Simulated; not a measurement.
## Collinear magnetic orders of MgCo3C

Does MgCo3C prefer parallel or opposed moments?

Main program and level: unnamed code; PBEsol; plane-wave spin-polarised DFT, collinear, PAW, self-consistent single point; PAW set soft_1.

**1. The starting structure**

It takes space group Pm-3m (No. 221, cubic). Conventional cell: a = 3.762 Å, b = 3.762 Å, c = 3.762 Å, α = 90.00°, β = 90.00°, γ = 90.00°. Nearest to Mg lie 12 Co at 2.66 Å. Co has 2 C at 1.88 Å and 8 Co at 2.66 Å and 4 Mg at 2.66 Å nearest. Nearest to C lie 6 Co at 1.88 Å. Farther neighbours are not listed.

**2. Start 1: ferro +++**

The first start has every moment pointing the same way.

input.yaml

```yaml
crystal:
  lattice:
    - [3.76239029, 0.0, 0.0]
    - [0.0, 3.76239029, 0.0]
    - [0.0, 0.0, 3.76239029]
  atoms:
    - { symbol: Mg, position: [0.0, 0.0, 0.0] }
    - { symbol: Co, position: [0.0, 0.5, 0.5], spin: 2.0 }
    - { symbol: Co, position: [0.5, 0.0, 0.5], spin: 2.0 }
    - { symbol: Co, position: [0.5, 0.5, 0.0], spin: 2.0 }
    - { symbol: C, position: [0.5, 0.5, 0.5] }
magnetization:
  spin_polarized: true
kpoints:
  mp_grid: { grid: [10, 10, 10] }
hamiltonian:
  xc: pbesol
  pseudopotentials: { kind: paw, paw: { folder: soft_1 }, xc_functional: pbe }
scf:
  occupations: { method: fermi_dirac, width: 0.1 }
  lower_state_search: "off"
checkpoint:
  write: ground.run
  compress: false
  write_wavefunctions: false
  write_every: 100000
```

On the command line:

```bash
> dft run input.yaml --threads 4 --pin off --max-ram 8192MiB --backend cpu --events-out ev --progress --plain --runs-dir out
```

Numbers of over 12 decimals in the logs are rounded to 6 here.

Log:

```text
Engine: dft, aarch64-unknown-linux-gnu
Pseudopotentials: kind: paw
Pseudopotential: Mg, paw, valence charge 10, recommended cutoff 420 eV (normal), soft_1/Mg.paw
Pseudopotential: Co, paw, valence charge 17, recommended cutoff 420 eV (normal), soft_1/Co.paw
Pseudopotential: C, paw, valence charge 4, recommended cutoff 420 eV (normal), soft_1/C.paw
Functional definition: PBEsol
  exchange = pbesol_x
  correlation = pbesol_c
Crystal: 5 atoms, lattice volume = 53.259 Å³
Basis set: ecut = 420 eV, 1021 PW (Γ)
Bands: 43, of which v1, the nominal top of the filled ones, is band 33 counted from 1 (32 counted from 0)
Symmetry: 48 space group operations
Space group: Pm-3m (ITA 221), of the structure as read, at distance tolerance 3.8e-5 Å
Magnetic group: BNS 221.92 (UNI 1594), of the structure as read, at distance tolerance 3.8e-5 Å
k-points: 56 of 1000
Non-local potential: Mg, projectors of the file, l = 0: 3, l = 1: 2, l = 2: 1
Non-local potential: Co, projectors of the file, l = 0: 3, l = 1: 2, l = 2: 3, l = 3: 1
Non-local potential: C, projectors of the file, l = 0: 2, l = 1: 2, l = 2: 1
PAW form: soft (Blöchl's): semilocal exchange-correlation on the pseudo side does not see the compensation charge
PAW frozen core: Mg, regenerated for the run's functional, and the local potential with it (the file was generated under x = pbe(κ = 0.804, μ = 0.219515), c = pbe(β = 0.066725))
PAW frozen core: Co, regenerated for the run's functional, and the local potential with it (the file was generated under x = pbe(κ = 0.804, μ = 0.219515), c = pbe(β = 0.066725))
PAW frozen core: C, regenerated for the run's functional, and the local potential with it (the file was generated under x = pbe(κ = 0.804, μ = 0.219515), c = pbe(β = 0.066725))
PAW one-centre angular grid: Mg, 110 points (default); XC on 64 Gauss nodes
PAW one-centre angular grid: Co, 590 points (default); XC on 64 Gauss nodes
PAW one-centre angular grid: C, 110 points (default); XC on 64 Gauss nodes
Initial density: superposition of atomic densities (chi_scale 0.1, normalization cell, long waves kept (reshape's long-wave potential 0.01 eV rms))
Starting moments: Σ|m| = 6 μB on 3 of 5 sites
Initial wavefunctions: pseudopotential atomic-orbital guess
Functional: x = pbesol(κ = 0.804, μ = 0.123457), c = pbesol(β = 0.046)
iter 1 solved again at ethr=1.97e-3 eV; its pass at ethr=3.10e-3 eV (dr2=1.28e0 eV) is discarded
SCF iter   1: F=—  HF=-17437.586878 eV  |F-HF|=—  |Δ(HF+E_count)|=         —  Δρ=6.71e-2 (↑6.71e-2 ↓5.41e-2)  dr2=1.29e0  dr2_m=1.53e0  M=3.650 μB ∫|m|=4.050 μB  β_m=0.30  ethr=1.97e-3  ⟨swp⟩=1.0  Hψ=22161  notcnv=0
preconditioner: auto → Kerker (q_TF=auto, 2.820 Å⁻¹)  [metal: Δε(μ)=0.002 eV  Ē_g=8.837 eV  σ=0.100 eV  W_gap=0.00  n_scr=18 (ndim 8)  ℏωp=29.2 eV  f_vac=0.000  D(μ)=5.84/eV (n_scr^D=80)]
spin=Collinear: Kerker preconditioning applied to the charge; magnetization (m = ρ↑ − ρ↓) channel mixes plain (no charge-response kernel on spin).
SCF iter   2: F=—  HF=-17437.689686 eV  |F-HF|=—  |Δ(HF+E_count)|=   1.03e-1  Δρ=6.47e-2 (↑4.28e-2 ↓6.47e-2)  dr2=5.88e-1  dr2_m=1.29e0  M=3.299 μB ∫|m|=3.742 μB  β_m=0.30  ethr=1.97e-3  ⟨swp⟩=2.3  Hψ=6542  notcnv=0
SCF iter   3: F=—  HF=-17437.856051 eV  |F-HF|=—  |Δ(HF+E_count)|=   1.66e-1  Δρ=5.49e-2 (↑3.86e-2 ↓5.49e-2)  dr2=3.16e-1  dr2_m=1.01e0  M=3.043 μB ∫|m|=3.520 μB  β_m=0.30  ethr=9.05e-4  ⟨swp⟩=2.0  Hψ=6492  notcnv=0  defer=204
SCF iter   4: F=—  HF=-17437.964707 eV  |F-HF|=—  |Δ(HF+E_count)|=   1.09e-1  Δρ=4.22e-2 (↑3.82e-2 ↓4.22e-2)  dr2=4.88e-2  dr2_m=7.82e-1  M=2.827 μB ∫|m|=3.326 μB  β_m=0.30  ethr=4.86e-4  ⟨swp⟩=2.2  Hψ=7075  notcnv=0  defer=204
SCF iter   5: F=—  HF=-17438.015362 eV  |F-HF|=—  |Δ(HF+E_count)|=   5.07e-2  Δρ=3.77e-2 (↑3.65e-2 ↓3.77e-2)  dr2=1.79e-2  dr2_m=6.69e-1  M=2.584 μB ∫|m|=3.112 μB  β_m=0.30  ethr=7.51e-5  ⟨swp⟩=1.6  Hψ=4834  notcnv=0  defer=204
SCF iter   6: F=—  HF=-17438.062282 eV  |F-HF|=—  |Δ(HF+E_count)|=   4.69e-2  Δρ=3.63e-2 (↑3.63e-2 ↓3.05e-2)  dr2=1.20e-2  dr2_m=5.44e-1  M=2.391 μB ∫|m|=2.934 μB  β_m=0.30  ethr=2.75e-5  ⟨swp⟩=2.0  Hψ=7387  notcnv=0  defer=207
SCF iter   7: F=—  HF=-17438.106727 eV  |F-HF|=—  |Δ(HF+E_count)|=   4.44e-2  Δρ=3.20e-2 (↑3.20e-2 ↓3.10e-2)  dr2=2.13e-3  dr2_m=4.85e-1  M=2.180 μB ∫|m|=2.737 μB  β_m=0.30  ethr=1.84e-5  ⟨swp⟩=1.9  Hψ=7470  notcnv=0  defer=208
SCF iter   8: F=—  HF=-17438.140169 eV  |F-HF|=—  |Δ(HF+E_count)|=   3.34e-2  Δρ=3.04e-2 (↑2.89e-2 ↓3.04e-2)  dr2=3.55e-3  dr2_m=4.28e-1  M=1.991 μB ∫|m|=2.552 μB  β_m=0.30  ethr=3.27e-6  ⟨swp⟩=2.4  Hψ=7640  notcnv=0  defer=209
SCF iter   9: F=—  HF=-17438.168594 eV  |F-HF|=—  |Δ(HF+E_count)|=   2.84e-2  Δρ=2.80e-2 (↑2.61e-2 ↓2.80e-2)  dr2=2.64e-3  dr2_m=3.56e-1  M=1.842 μB ∫|m|=2.395 μB  β_m=0.30  ethr=3.27e-6  ⟨swp⟩=2.0  Hψ=6367  notcnv=0  defer=211
[...]
spin-set hold released at iteration 13 (site moments contracting): the magnetisation degrees of freedom join the quasi-Newton model from the next iteration; the mixer history was flushed
[...]
SCF iter  15: F=—  HF=-17438.278208 eV  |F-HF|=—  |Δ(HF+E_count)|=   2.54e-2  Δρ=9.13e-3 (↑7.27e-3 ↓9.13e-3)  dr2=1.38e-3  dr2_m=3.28e-2  M=1.154 μB ∫|m|=1.540 μB  β_m=0.47  ethr=6.20e-7  ⟨swp⟩=2.6  Hψ=9063  notcnv=0  defer=211
SCF iter  16: F=—  HF=-17438.288479 eV  |F-HF|=—  |Δ(HF+E_count)|=   1.03e-2  Δρ=1.41e-3 (↑1.41e-3 ↓9.67e-4)  dr2=8.91e-4  dr2_m=3.38e-4  M=0.923 μB ∫|m|=1.198 μB  β_m=0.59  ethr=6.20e-7  ⟨swp⟩=2.6  Hψ=9529  notcnv=0  defer=212
SCF iter  17: F=—  HF=-17438.288755 eV  |F-HF|=—  |Δ(HF+E_count)|=   2.76e-4  Δρ=8.90e-4 (↑8.90e-4 ↓5.72e-4)  dr2=9.70e-5  dr2_m=2.36e-4  M=0.920 μB ∫|m|=1.185 μB  β_m=0.79  ethr=6.20e-7  ⟨swp⟩=2.2  Hψ=6593  notcnv=0  defer=211
SCF iter  18: F=—  HF=-17438.289163 eV  |F-HF|=—  |Δ(HF+E_count)|=   4.08e-4  Δρ=4.11e-4 (↑4.11e-4 ↓2.64e-4)  dr2=1.62e-5  dr2_m=5.17e-5  M=0.890 μB ∫|m|=1.131 μB  β_m=0.90  ethr=1.49e-7  ⟨swp⟩=2.1  Hψ=6902  notcnv=0  defer=211
SCF iter  19: F=—  HF=-17438.289232 eV  |F-HF|=—  |Δ(HF+E_count)|=   6.88e-5  Δρ=1.66e-4 (↑6.83e-5 ↓1.66e-4)  dr2=4.22e-6  dr2_m=5.92e-6  M=0.870 μB ∫|m|=1.102 μB  β_m=0.95  ethr=2.49e-8  ⟨swp⟩=2.2  Hψ=8007  notcnv=0  defer=213
SCF iter  20: F=—  HF=-17438.289240 eV  |F-HF|=—  |Δ(HF+E_count)|=   8.42e-6  Δρ=6.42e-5 (↑3.11e-5 ↓6.42e-5)  dr2=5.03e-7  dr2_m=9.76e-7  M=0.860 μB ∫|m|=1.088 μB  β_m=0.95  ethr=6.49e-9  ⟨swp⟩=2.1  Hψ=7791  notcnv=0  defer=213
SCF iter  21: F=—  HF=-17438.289241 eV  |F-HF|=—  |Δ(HF+E_count)|=   5.95e-7  Δρ=2.94e-5 (↑1.17e-5 ↓2.94e-5)  dr2=1.17e-7  dr2_m=1.98e-7  M=0.862 μB ∫|m|=1.091 μB  β_m=0.98  ethr=7.74e-10  ⟨swp⟩=2.0  Hψ=7168  notcnv=0  defer=213
iter 22 did not close the SCF: its close was put off for a magnetic moment that had not settled (scf_convergence_deferred on its scf_iter line)
SCF iter  22: F=-17438.289241 eV  HF=-17438.289241 eV  |F-HF|=6.08e-8  |Δ(HF+E_count)|=   1.15e-7  Δρ=1.07e-5 (↑2.51e-6 ↓1.07e-5)  dr2=5.86e-8  dr2_m=9.45e-9  M=0.863 μB ∫|m|=1.092 μB  β_m=0.96  ethr=1.54e-10  ⟨swp⟩=2.9  Hψ=9780  notcnv=0
SCF iter  23: F=-17438.289241 eV  HF=-17438.289241 eV  |F-HF|=9.18e-9  |Δ(HF+E_count)|=   1.54e-9  Δρ=3.83e-6 (↑3.83e-6 ↓2.28e-6)  dr2=1.17e-8  dr2_m=5.07e-10  M=0.863 μB ∫|m|=1.093 μB  ethr=9.02e-11  ⟨swp⟩=1.2  Hψ=11402  notcnv=0
SCF 1 converged in 23 iterations: F = -17438.289241 eV  dr2 = 1.17e-8
  greatest PAW one-centre occupation: 1.001 electrons in one spin orbital (limit 2), on the Co atom at site 3 (counted from 0), in its partial waves of l = 1
SCF converged after 23 iterations
Magnetization: 0.8634 μB (32.9317 up, 32.0683 down)
Absolute magnetization: 1.0929 μB (∫|ρ↑−ρ↓|, with the PAW one-centre terms)
Spin contamination: 0.0116 ħ² per cell (⟨S²⟩ above its minimum at these occupations)
Per-site moments (μB) at R_I (Å): [(-0.017714, 1.097420), (0.306624, 0.775993), (0.306624, 0.775993), (0.306624, 0.775993), (-0.027362, 0.775993)]
Free energy (F): -17438.289241 eV
Harris-Foulkes:  -17438.289241 eV  (|F-HF|=9.18e-9)
Internal energy: -17438.149080 eV  (E = F + TS)
E sigma→0 (E₀):  -17438.219161 eV
Entropy (-TS):   -0.140160 eV (-28.032 meV/atom)
Fermi energy:    15.008034 eV
--- Per-component energies (eV) ---
  E_band       = -1131.286886
  E_kinetic    = 1041.727124
  E_local      = -10569.207699  (includes V_loc(G=0)·N_el)
  E_nonlocal   = 1535.274433
  E_hartree    = 4518.058352
  E_xc         = -350.424772
  E_vxc        = -450.364638  (∫ρ·V_xc dr)
  E_paw        = -5009.349052  (= ΣΔE_a)
  E_vpaw       = -1724.819902  (= ΣTr[D̂ρ^β])
  E_aug_tail   = -0.000287  (compensation charges beyond the density's cutoff)
  E_ewald      = -8604.872401
  E_core_change = 0.645222  (= ΣΔE_core)
  E_smearing   = -0.140160  (= −TS)
  E_closure    = -0.000000  (closes the sum)
  Σ components = -17438.289241   (vs F -17438.289241, Δ=0.00e0)
```

Elapsed: 8.3 s, on 4 threads of Arm Neoverse V1, shared host; peak memory 0.46 GiB; 29 s of CPU time.

Reading the cycles: dr2 is the Hartree energy of the density residual (eV), the measure of convergence; HF is the Harris–Foulkes estimate of the energy, which meets the free energy F at convergence.

Site moment by atom:

| atom | site moment (μB) |
| --- | --- |
| Mg1 | -0.018 |
| Co2 | 0.307 |
| Co3 | 0.307 |
| Co4 | 0.307 |
| C5 | -0.027 |

The run ends ferromagnetic, with moments up to 0.307 μB.

**3. Run 2 (ferri ++−)**

Opposed moments come next; the k mesh has the same density, so that energies compare.

Changes to input.yaml since step 2:

```diff
@@ -9,3 +9,3 @@
     - { symbol: Co, position: [0.5, 0.0, 0.5], spin: 2.0 }
-    - { symbol: Co, position: [0.5, 0.5, 0.0], spin: 2.0 }
+    - { symbol: Co, position: [0.5, 0.5, 0.0], spin: -2.0 }
     - { symbol: C, position: [0.5, 0.5, 0.5] }
```

Log:

```text
[...]
Crystal: 5 atoms, lattice volume = 53.259 Å³
Basis set: ecut = 420 eV, 1021 PW (Γ)
Bands: 43, of which v1, the nominal top of the filled ones, is band 33 counted from 1 (32 counted from 0)
Symmetry: 16 space group operations
[...]
k-points: 126 of 1000
[...]
Starting moments: Σ|m| = 6 μB on 3 of 5 sites
[...]
SCF iter  29: F=-17438.289241 eV  HF=-17438.289241 eV  |F-HF|=1.82e-9  |Δ(HF+E_count)|=   3.08e-8  Δρ=2.60e-6 (↑1.14e-6 ↓2.60e-6)  dr2=3.71e-9  dr2_m=7.53e-10  M=0.864 μB ∫|m|=1.093 μB  ethr=1.54e-10  ⟨swp⟩=1.8  Hψ=23393  notcnv=0
SCF 1 converged in 29 iterations: F = -17438.289241 eV  dr2 = 3.71e-9
[...]
SCF converged after 29 iterations
Magnetization: 0.8635 μB (32.9318 up, 32.0682 down)
Absolute magnetization: 1.0930 μB (∫|ρ↑−ρ↓|, with the PAW one-centre terms)
[...]
Per-site moments (μB) at R_I (Å): [(-0.017716, 1.097420), (0.306656, 0.775993), (0.306656, 0.775993), (0.306670, 0.775993), (-0.027365, 0.775993)]
Free energy (F): -17438.289241 eV
[...]
Internal energy: -17438.149090 eV  (E = F + TS)
E sigma→0 (E₀):  -17438.219165 eV
Entropy (-TS):   -0.140151 eV (-28.030 meV/atom)
Fermi energy:    15.008079 eV
[...]
```

Elapsed: 20 s, on 4 threads; peak memory 0.63 GiB; 75 s of CPU time.

Site moment by atom:

| atom | site moment (μB) |
| --- | --- |
| Mg1 | -0.018 |
| Co2 | 0.307 |
| Co3 | 0.307 |
| Co4 | 0.307 |
| C5 | -0.027 |

The run ends ferromagnetic, with moments up to 0.307 μB; some typed moments turned over.

**4. Order 3, typed as antiferro q=(1/2,1/2,1/2) +−+−+−**

Wavevectors q are in fractions of the reciprocal vectors of the first cell as typed.

The cell is doubled to 10 atoms to hold this order.

input.yaml, the sections that differ from step 3:

```yaml
crystal:
  lattice:
    - [7.52478058, 0.0, 0.0]
    - [3.76239029, 3.76239029, 0.0]
    - [3.76239029, 0.0, 3.76239029]
  atoms:
    - { symbol: Mg, position: [0.0, 0.0, 0.0] }
    - { symbol: Mg, position: [0.5, 0.0, 0.0] }
    - { symbol: Co, position: [0.5, 0.5, 0.5], spin: 2.0 }
    - { symbol: Co, position: [0.0, 0.5, 0.5], spin: -2.0 }
    - { symbol: Co, position: [0.0, 0.0, 0.5], spin: 2.0 }
    - { symbol: Co, position: [0.5, 0.0, 0.5], spin: -2.0 }
    - { symbol: Co, position: [0.0, 0.5, 0.0], spin: 2.0 }
    - { symbol: Co, position: [0.5, 0.5, 0.0], spin: -2.0 }
    - { symbol: C, position: [0.75, 0.5, 0.5] }
    - { symbol: C, position: [0.25, 0.5, 0.5] }
kpoints:
  mp_grid: { grid: [5, 10, 10] }
# magnetization, hamiltonian, scf, checkpoint: as in step 3
```

Log:

```text
[...]
Crystal: 10 atoms, lattice volume = 106.518 Å³
Basis set: ecut = 420 eV, 2085 PW (Γ)
Bands: 86, of which v1, the nominal top of the filled ones, is band 65 counted from 1 (64 counted from 0)
Symmetry: 12 space group operations
[...]
k-points: 58 of 500
[...]
Starting moments: Σ|m| = 12 μB on 6 of 10 sites
[...]
Free energy (F): -34876.565034 eV
[...]
Internal energy: -34876.230791 eV  (E = F + TS)
E sigma→0 (E₀):  -34876.397912 eV
Entropy (-TS):   -0.334244 eV (-33.424 meV/atom)
Fermi energy:    14.973104 eV
[...]
[key lines of the parts left out:]
SCF converged after 25 iterations
Magnetization: 0.0000 μB (65.0000 up, 65.0000 down)
```

Wall time 21 s (4 threads); peak memory 0.94 GiB; 81 s of CPU time.

The site moment vanishes on all atoms.

The run ends non-magnetic by the rule used here (no moment over 0.15 μB; the largest is 0.000), 1.34 meV an atom above the first run in free energy.

**5. Run 4 (antiferro q=(0,0,1/2) +−+−+−)**

A self-consistent run from these starting moments shows which magnetic state they lead to.

This order needs a doubled cell of 10 atoms.

This run holds the same structure in another cell (a 7.525 → 3.762 Å, b 5.321 → 3.762 Å, c 5.321 → 7.525 Å, α 60.0 → 90.0°, β 45.0 → 90.0°, γ 45.0 → 90.0°).

input.yaml, the sections that differ from step 4:

```yaml
crystal:
  lattice:
    - [3.76239029, 0.0, 0.0]
    - [0.0, 3.76239029, 0.0]
    - [0.0, 0.0, 7.52478058]
  atoms:
    - { symbol: Mg, position: [0.0, 0.0, 0.0] }
    - { symbol: Mg, position: [0.0, 0.0, 0.5] }
    - { symbol: Co, position: [0.0, 0.5, 0.25], spin: 2.0 }
    - { symbol: Co, position: [0.0, 0.5, 0.75], spin: -2.0 }
    - { symbol: Co, position: [0.5, 0.0, 0.25], spin: 2.0 }
    - { symbol: Co, position: [0.5, 0.0, 0.75], spin: -2.0 }
    - { symbol: Co, position: [0.5, 0.5, 0.0], spin: 2.0 }
    - { symbol: Co, position: [0.5, 0.5, 0.5], spin: -2.0 }
    - { symbol: C, position: [0.5, 0.5, 0.25] }
    - { symbol: C, position: [0.5, 0.5, 0.75] }
kpoints:
  mp_grid: { grid: [10, 10, 5] }
# magnetization, hamiltonian, scf, checkpoint: as in step 4
```

Log:

```text
[...]
Crystal: 10 atoms, lattice volume = 106.518 Å³
Basis set: ecut = 420 eV, 2065 PW (Γ)
Bands: 86, of which v1, the nominal top of the filled ones, is band 65 counted from 1 (64 counted from 0)
Symmetry: 8 space group operations
[...]
k-points: 63 of 500 (time reversal used)
[...]
Starting moments: Σ|m| = 12 μB on 6 of 10 sites
[...]
Free energy (F): -34876.565133 eV
[...]
Internal energy: -34876.234316 eV  (E = F + TS)
E sigma→0 (E₀):  -34876.399725 eV
Entropy (-TS):   -0.330817 eV (-33.082 meV/atom)
Fermi energy:    14.974340 eV
[...]
[key lines of the parts left out:]
SCF converged after 33 iterations
Magnetization: 0.0000 μB (65.0000 up, 65.0000 down)
```

Run time: 53 s. Hardware: 4 threads; peak memory 0.91 GiB.

The run ends non-magnetic by the rule used here (no moment over 0.15 μB; the largest is 0.134), 1.33 meV an atom above the first run in free energy.

**6. Start 5: antiferro q=(0,0,1/2) +−−++−**

The density is converged from the given moments; the state reached depends on that start.

The cell is doubled to 10 atoms to hold this order.

Changes to input.yaml since step 5:

```diff
@@ -10,4 +10,4 @@
     - { symbol: Co, position: [0.0, 0.5, 0.75], spin: -2.0 }
-    - { symbol: Co, position: [0.5, 0.0, 0.25], spin: 2.0 }
-    - { symbol: Co, position: [0.5, 0.0, 0.75], spin: -2.0 }
+    - { symbol: Co, position: [0.5, 0.0, 0.25], spin: -2.0 }
+    - { symbol: Co, position: [0.5, 0.0, 0.75], spin: 2.0 }
     - { symbol: Co, position: [0.5, 0.5, 0.0], spin: 2.0 }
```

Log:

```text
[...]
Crystal: 10 atoms, lattice volume = 106.518 Å³
Basis set: ecut = 420 eV, 2065 PW (Γ)
Bands: 86, of which v1, the nominal top of the filled ones, is band 65 counted from 1 (64 counted from 0)
[... 1 set-up line left out ...]
[...]
k-points: 63 of 500 (time reversal used)
[...]
Starting moments: Σ|m| = 12 μB on 6 of 10 sites
[...]
Free energy (F): -34876.565027 eV
[...]
Internal energy: -34876.230784 eV  (E = F + TS)
E sigma→0 (E₀):  -34876.397906 eV
Entropy (-TS):   -0.334243 eV (-33.424 meV/atom)
Fermi energy:    14.973107 eV
[...]
[key lines of the parts left out:]
SCF converged after 28 iterations
Magnetization: 0.0000 μB (65.0000 up, 65.0000 down)
```

The job ended after 44 s (4 threads; peak memory 0.91 GiB).

The run ends non-magnetic by the rule used here (no moment over 0.15 μB; the largest is 0.000), 1.35 meV an atom above the first run in free energy.

**7. Ranking**

Lowest of the starts tried; no proof of the ground state; «order kept» is no where a typed moment turned over or fell under 0.15 μB. Ranking, by row:

| typed order | final state | order kept | energy over the lowest (meV an atom) | energy (meV a magnetic atom) | largest moment (μB) | net moment (μB a cell) | atoms |
| --- | --- | --- | --- | --- | --- | --- | --- |
| ferri ++- | ferromagnetic | no | 0 | 0 | 0.307 | 0.864 | 5 |
| ferro +++ | ferromagnetic | yes | 0 | 0 | 0.307 | 0.863 | 5 |
| antiferro q=(0,0,1/2) +-+-+- | non-magnetic | no | 1.335 | 2.225 | 0.134 | 0 | 10 |
| antiferro q=(1/2,1/2,1/2) +-+-+- | non-magnetic | no | 1.345 | 2.241 | 0 | 0 | 10 |
| antiferro q=(0,0,1/2) +--++- | non-magnetic | no | 1.345 | 2.242 | 0 | 0 | 10 |

**8. Results**

| Quantity | Value |
| --- | --- |
| lowest state found | ferromagnetic (typed ferri ++−) |
| largest site moment in that state | 0.307 μB |
| net moment a cell in that state | 0.86 μB |
| next state | non-magnetic, 2.22 meV a magnetic atom higher |

What this shows: Of the runs that finished, the ferromagnetic state from the start «ferri ++−» lies lowest, with moments up to 0.307 μB, 2.2 meV a magnetic atom below the next, a non-magnetic state. That difference is the free energy gained by forming the moments at this smearing; at zero width it is larger. 4 of 5 starts lost or turned typed moments, so their energies belong to the state reached, not the one typed. These are free energies at a smearing of 0.1 eV.

Caveats: Only free energies at a smearing of 0.1 eV are compared; with states at the Fermi level the differences shift at zero width. Only the starts of this study were tried; further patterns, canted and longer-period orders are not in the ranking. The cell is a computed entry of a database, at its computed volume; whether it is the phase that this substance takes at low temperature was not checked, so the results belong to this structure alone. The program's own search for lower states was off in the run that this rests on.

[Logs and program files are shortened in this print: banners, set-up blocks, solver, clock and traceback lines can be left out without a mark of their own.]

[Logs are printed without paths, hosts, clocks, repeated set-up lines and the standing remarks that a program may print on its own settings, such as how far it seeks lower states.]

[Hosts, paths, dates, database ids (printed as entryN), source tags and the programs' standing remarks are cut or masked in the printed files.]

[Where a cell is said to come from a database of computed structures, the database is the Materials Project.]
